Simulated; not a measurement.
# ScC (Fm-3m): Grüneisen parameters, part 2 of 2

Wanted: mode Grüneisen parameters of ScC (Fm-3m).

DFT PBEsol, scalar-relativistic, plane waves, PAW; PAW set soft_1.

So far, highest frequency on the path or at a solved wavevector (cm⁻¹): step 2 (phonons on a q mesh) 491; step 4 (phonons at the other volume, volume ratio 0.97) 506.

## 5. Relaxing at another volume, volume ratio 1.03

The volume is scaled by 1.03 and held; symmetry leaves nothing to relax, so this is a single point. The modes can then be followed against volume.

input.yaml reads:

```yaml
crystal:
  lattice:
    - [0.0, 2.3394970385, 2.3394970385]
    - [2.3394970385, 0.0, 2.3394970385]
    - [2.3394970385, 2.3394970385, 0.0]
  atoms:
    - { symbol: Sc, position: [0.0, 0.0, 0.0] }
    - { symbol: C, position: [0.5, 0.5, 0.5] }
kpoints:
  mp_grid: { grid: [16, 16, 16] }
hamiltonian:
  xc: pbesol
  pseudopotentials: { kind: paw, paw: { folder: soft_1 }, xc_functional: pbe }
scf:
  occupations: { method: methfessel_paxton, width: 0.2 }
output:
  forces: true
  stress: true
  eigenvalues: true
```

Run with:

```console
dft run input.yaml --threads 4 --pin off --max-ram 10240MiB --backend cpu --events-out ev --progress --plain --runs-dir out
```

Numbers of over 12 decimals in the logs are rounded to 6 here.

The log of the run:

```text
[...]
Crystal: 2 atoms, lattice volume = 25.609 Å³
Basis set: ecut = 420 eV, 531 PW (Γ), exchange–correlation on 48×48×48 points (8 copies of the dense FFT grid, shifted against one another)
Bands: 12, of which v1, the nominal top of the filled ones, is band 8 counted from 1 (7 counted from 0)
Symmetry: 48 space group operations
[...]
k-points: 145 of 4096
[...]
--- Band table (eV; the first three rows and the last of 145) ---
  k-point 0: bands = [... 4 lower, -0.0626, 12.3454, 12.3454, 12.3454, 13.2471, 13.2471, 13.2471, 14.3472]
  k-point 1: bands = [... 4 lower, 0.0098, 11.8721, 12.0058, 12.0058, 13.3691, 13.3691, 13.5204, 14.6870]
  k-point 2: bands = [... 4 lower, 0.2216, 10.9972, 11.3907, 11.3907, 13.5949, 13.5949, 13.8716, 15.4332]
  k-point 144: bands = [... 4 lower, 2.1312, 8.8258, 8.8258, 9.1805, 14.7435, 14.7435, 16.1188, 17.0224]
[key lines of the parts left out:]
SCF converged after 6 iterations
Free energy (F): -2358.439121 eV
Fermi energy:    10.189902 eV
P = ⅓ Tr σ = -4.5709 GPa (-45.709 kbar)
```

The job ended after 0.77 s (4 threads of Arm Neoverse V1, shared host; peak memory 0.34 GiB).

Numbers from this step:

```yaml
pressure: -4.571 GPa
volume_per_atom: 12.80 Å³
```

The run ends at a pressure of -4.57 GPa.

## 6. Phonons at the other volume, volume ratio 1.03

The phonons are repeated at this volume on the same k and q meshes.

Changes to input.yaml since step 5:

```diff
@@ -16,4 +16,11 @@
 output:
-  forces: true
-  stress: true
   eigenvalues: true
+phonons:
+  method: dfpt
+  qmesh: [4, 4, 4]
+  temperatures: { t_max: 1000, t_step: 50 }
+  qpath:
+    path:
+      - [[0.0, 0.0, 0.0], [0.5, 0.0, 0.5], [0.625, 0.25, 0.625]]
+      - [[0.375, 0.375, 0.75], [0.0, 0.0, 0.0], [0.5, 0.5, 0.5], [0.5, 0.25, 0.75], [0.5, 0.0, 0.5]]
+    npoints: 10
```

The log of the run:

```text
[...]
Crystal: 2 atoms, lattice volume = 25.609 Å³
Basis set: ecut = 420 eV, 531 PW (Γ), exchange–correlation on 48×48×48 points (8 copies of the dense FFT grid, shifted against one another)
Bands: 12, of which v1, the nominal top of the filled ones, is band 8 counted from 1 (7 counted from 0)
Symmetry: 48 space group operations
k-points: 145 of 4096
[...]
k-point 144: bands = [... 4 lower, 2.1313, 8.8258, 8.8258, 9.1805, 14.7435, 14.7435, 16.1187, 17.0224]
[...]
ASR residual: 5.161e-6 → 0.000e0 eV/Å²; symmetrization residual: 2.808e-7 eV/Å²
  ASR residual per site (eV/Å²): 5.16e-6 3.48e-6
  Γ frequencies (cm⁻¹): 0.00 0.00 0.00 424.34 424.34 424.34
--- Phonons (arbitrary-q DFPT): 8 irreducible q on the 4×4×4 mesh ---
[...]
interpolated dispersion: 62 rows × 6 modes
[...]
[key lines of the parts left out:]
SCF converged after 8 iterations
Free energy (F): -2358.439121 eV
Fermi energy:    10.189928 eV
```

Wall time 4.1 min (4 threads); peak memory 3 GiB.

This step gave:

```yaml
sum_rule_residual_before_enforcement: 5.16e-6 eV/Å²
highest_frequency_on_the_path_or_at_a_solved_wavevector: 476 cm⁻¹
mean_frequency: 314.3 cm⁻¹
debye_temperature_second_moment: 610 K
logarithmic_mean_frequency: 297.3 cm⁻¹
highest_optical_mode_at_the_zone_centre_no_lo_to_term: 424.3 cm⁻¹
lowest_optical_zone_centre_mode: 424.3 cm⁻¹
lowest_mode_on_the_q_mesh_acoustic_modes_at_gamma_apart: 144.9 cm⁻¹
zero_point_energy_per_atom: 58.46 meV
heat_capacity_at_300_k: 20.51 J/(mol atoms K)
vibrational_entropy_at_300_k: 18.49 J/(mol atoms K)
```

Frequencies (cm⁻¹) solved at each irreducible wavevector; negative means imaginary. Frequencies by wavevector, by row:

```tsv
q in reciprocal lattice units	star	mode 1	mode 2	mode 3	mode 4	mode 5	mode 6
0 0 0	1	0	0	0	424.3	424.3	424.3
0 0 0.25	8	150.5	150.5	225.4	372.6	372.6	437.2
0 0 -0.5	4	227.2	227.2	275.1	356.2	356.2	476
0 0.25 0.25	6	144.9	144.9	254.2	398.7	413.1	413.1
0 0.25 -0.5	24	221.4	246.6	297.4	364.4	377.3	456.1
0 0.25 -0.25	12	222.3	229.3	263.5	317.8	407.1	438.3
0 -0.5 -0.5	3	219.3	219.3	327.4	403.7	403.7	462
0.25 -0.5 -0.25	6	228	277.4	277.4	316.7	417.1	417.1
```

The highest optical mode at the zone centre (no LO-TO term) is 424.3 cm⁻¹, -21.3 cm⁻¹ against the base run.

## 7. Grüneisen parameters

The Grüneisen parameter of a mode is minus the logarithmic change of its frequency with volume, −d ln ω / d ln V; weighted by heat capacity it gives the expansion.

Numbers from this step:

```yaml
bulk_modulus: 164.5 GPa
```

Phonon branches along the path, in cm⁻¹:

```tsv
point	branch 1	branch 2	branch 3	branch 4	branch 5	branch 6
Γ	0	0	0	446	446	446
halfway	146	146	270	413	436	436
X	219	219	340	427	427	481
halfway	221	235	334	413	416	477
U	229	265	313	390	399	464
jump to K	229	265	313	390	399	464
halfway	160	203	263	347	430	452
Γ	0	0	0	446	446	446
halfway	159	159	235	392	392	456
L	242	242	291	375	375	491
halfway	244	261	296	362	406	467
W	242	282	282	330	441	441
halfway	232	237	326	382	425	471
X	219	219	340	427	427	481
```

The same for volume x 0.97:

```tsv
point	branch 1	branch 2	branch 3	branch 4	branch 5	branch 6
Γ	0	0	0	468	468	468
X	218	218	350	451	451	503
U	233	272	320	412	418	488
K	233	272	320	412	418	488
Γ	0	0	0	468	468	468
L	257	257	308	394	394	506
W	256	285	285	342	466	466
X	218	218	350	451	451	503
```

The same for volume x 1.03:

```tsv
point	branch 1	branch 2	branch 3	branch 4	branch 5	branch 6
Γ	0	0	0	424	424	424
X	219	219	327	404	404	462
U	225	257	305	368	380	441
K	225	257	305	368	380	441
Γ	0	0	0	424	424	424
L	227	227	275	356	356	476
W	228	277	277	317	417	417
X	219	219	327	404	404	462
```

The first set of phonon branches as a text plot (rows in cm⁻¹):

```
    496 |                                       ****
    475 |         ********                    **    ***      ****
    454 |***     *        ** *****   *********         **  **
    432 | *************     **********  **              *********
    411 |   ****       **  *        *     **          **       *
    390 |                **       **        **     ***        *
    369 |                  *     *            *********      *
    348 |            **     *   *                      **   *  **
    327 |         ***  ***   ***                         *** **
    306 |       **        *                         ***     *
    285 |                  *****              ******   *****
    264 |      *         ** *   *            *       ****  *
    243 |    **        **  ***** *          *   **************
    222 |         *********                   **              ***
    200 |   *    *             **          *
    179 |       *                 **         *
    158 |                       **        * *
    137 |  *   *                    *
    116 |    **                  ***       *
     95 |                                **
     74 | * *                     ****
     53 |  *                        *   **
     32 | *                          *  *
     11 |*                            **
         Γ           X  U|K            Γ         L        W     X
```

Mode Grueneisen parameter -dln(w)/dln(V), modes matched by rank; at Γ the acoustic branches take the value of a neighbouring point of the path. Mode grüneisen parameters along the path, in :

```tsv
point	branch 1	branch 2	branch 3	branch 4	branch 5	branch 6
Γ	-1.14	-1.14	1.82	1.62	1.62	1.62
halfway	0.09	0.09	2.02	1.17	1.75	1.75
X	-0.08	-0.08	1.14	1.83	1.83	1.41
halfway	0.06	0.25	1.04	1.81	1.85	1.50
U	0.56	0.98	0.82	1.87	1.58	1.68
jump to K	0.56	0.98	0.82	1.87	1.58	1.68
halfway	0.12	2.16	1.82	1.64	1.83	1.23
Γ	-1.13	1.97	1.38	1.62	1.62	1.62
halfway	1.72	1.72	1.39	1.67	1.67	1.43
L	2.03	2.03	1.91	1.70	1.70	1.03
halfway	1.66	1.13	1.26	1.63	1.86	1.29
W	1.90	0.47	0.47	1.30	1.86	1.86
halfway	0.68	0.06	0.94	1.74	1.89	1.58
X	-0.08	-0.08	1.14	1.83	1.83	1.41
```

The mode Grüneisen parameters as a text plot (rows in , shown from -1.1 to 2.1 only):

```
   2.01 |   *  *               *    ****        ***
   1.88 |***        *************             *******************
   1.74 |   ********    * *****  ***        **********  *   * *
   1.61 |***     *      ***    ************** *     * ***   **
   1.47 |  **   *    ***   **     ***   *  ***       * **     ***
   1.34 |         ***      *     *   ***   ***       **  ****
   1.21 |    *** *  *       *  **       ***   *      **
   1.07 |            ***     **                ****** **     * **
   0.94 |               * **                           *      *
   0.81 |                **                             *   **
   0.67 |                  *
   0.54 |               * * *                            * *
   0.40 |                *   **                           **  *
   0.27 |              **      *
   0.14 |      ***              *                           ***
   0.00 |    **   *** **                                       **
  -0.13 |            *           *                              *
  -0.26 |   *
  -0.40 |                         **
  -0.53 |
  -0.66 |  *
  -0.80 |                           *
  -0.93 |
  -1.07 |                            ***
         Γ           X  U|K            Γ         L        W     X
```

(dS/dlnV)/C_V. The thermodynamic Grueneisen parameter by temperature:

```tsv
temperature (K)	thermodynamic Grueneisen parameter
50	0.931
100	1.20
150	1.29
200	1.33
250	1.35
300	1.36
350	1.37
400	1.37
450	1.38
500	1.38
550	1.38
600	1.38
650	1.38
700	1.38
750	1.38
800	1.38
850	1.38
900	1.38
950	1.38
1000	1.38
```

Gamma C_V/(B V) at the static volume. The volume expansion by temperature:

```tsv
temperature (K)	volume expansion (1e-6/K)
50	0.8
100	6.21
150	12.6
200	17.2
250	20.3
300	22.3
350	23.6
400	24.6
450	25.3
500	25.8
550	26.1
600	26.4
650	26.7
700	26.9
750	27.0
800	27.1
850	27.2
900	27.3
950	27.4
1000	27.5
```

## 8. Results

```yaml
bulk_modulus: 164 GPa
thermodynamic_grueneisen_parameter_at_300_k: 1.362
volume_expansion_at_300_k_estimated: 22.3 × 10⁻⁶ K⁻¹
```

What this shows: By this estimate the volume grows by 22.3 × 10⁻⁶ per kelvin at 300 K. The highest optical mode at Γ goes from 467 to 424 cm⁻¹ as the cell grows, a Grüneisen parameter of 1.61. Mode parameters on the path run from -1.1 to 2.2, with a median of 1.6. Modes with negative values stiffen as the cell grows and pull against the expansion. Branches are matched by rank, so values near crossings are rough. The expansion is the Grüneisen estimate at the static volume, with the static bulk modulus. With no gap, or one that is small against the smearing, the frequencies hang on the k mesh and the smearing, most of all near Kohn anomalies. The phonon runs are without spin polarisation, although the cell has an odd electron count. The PAW files were made for PBE and serve the other functionals too.

[Logs are printed without paths, hosts, clocks, repeated set-up lines and the standing remarks that a program may print on its own settings, such as how far it seeks lower states.]

[Hosts, paths, dates, database ids (printed as entryN), source tags and the programs' standing remarks are cut or masked in the printed files.]
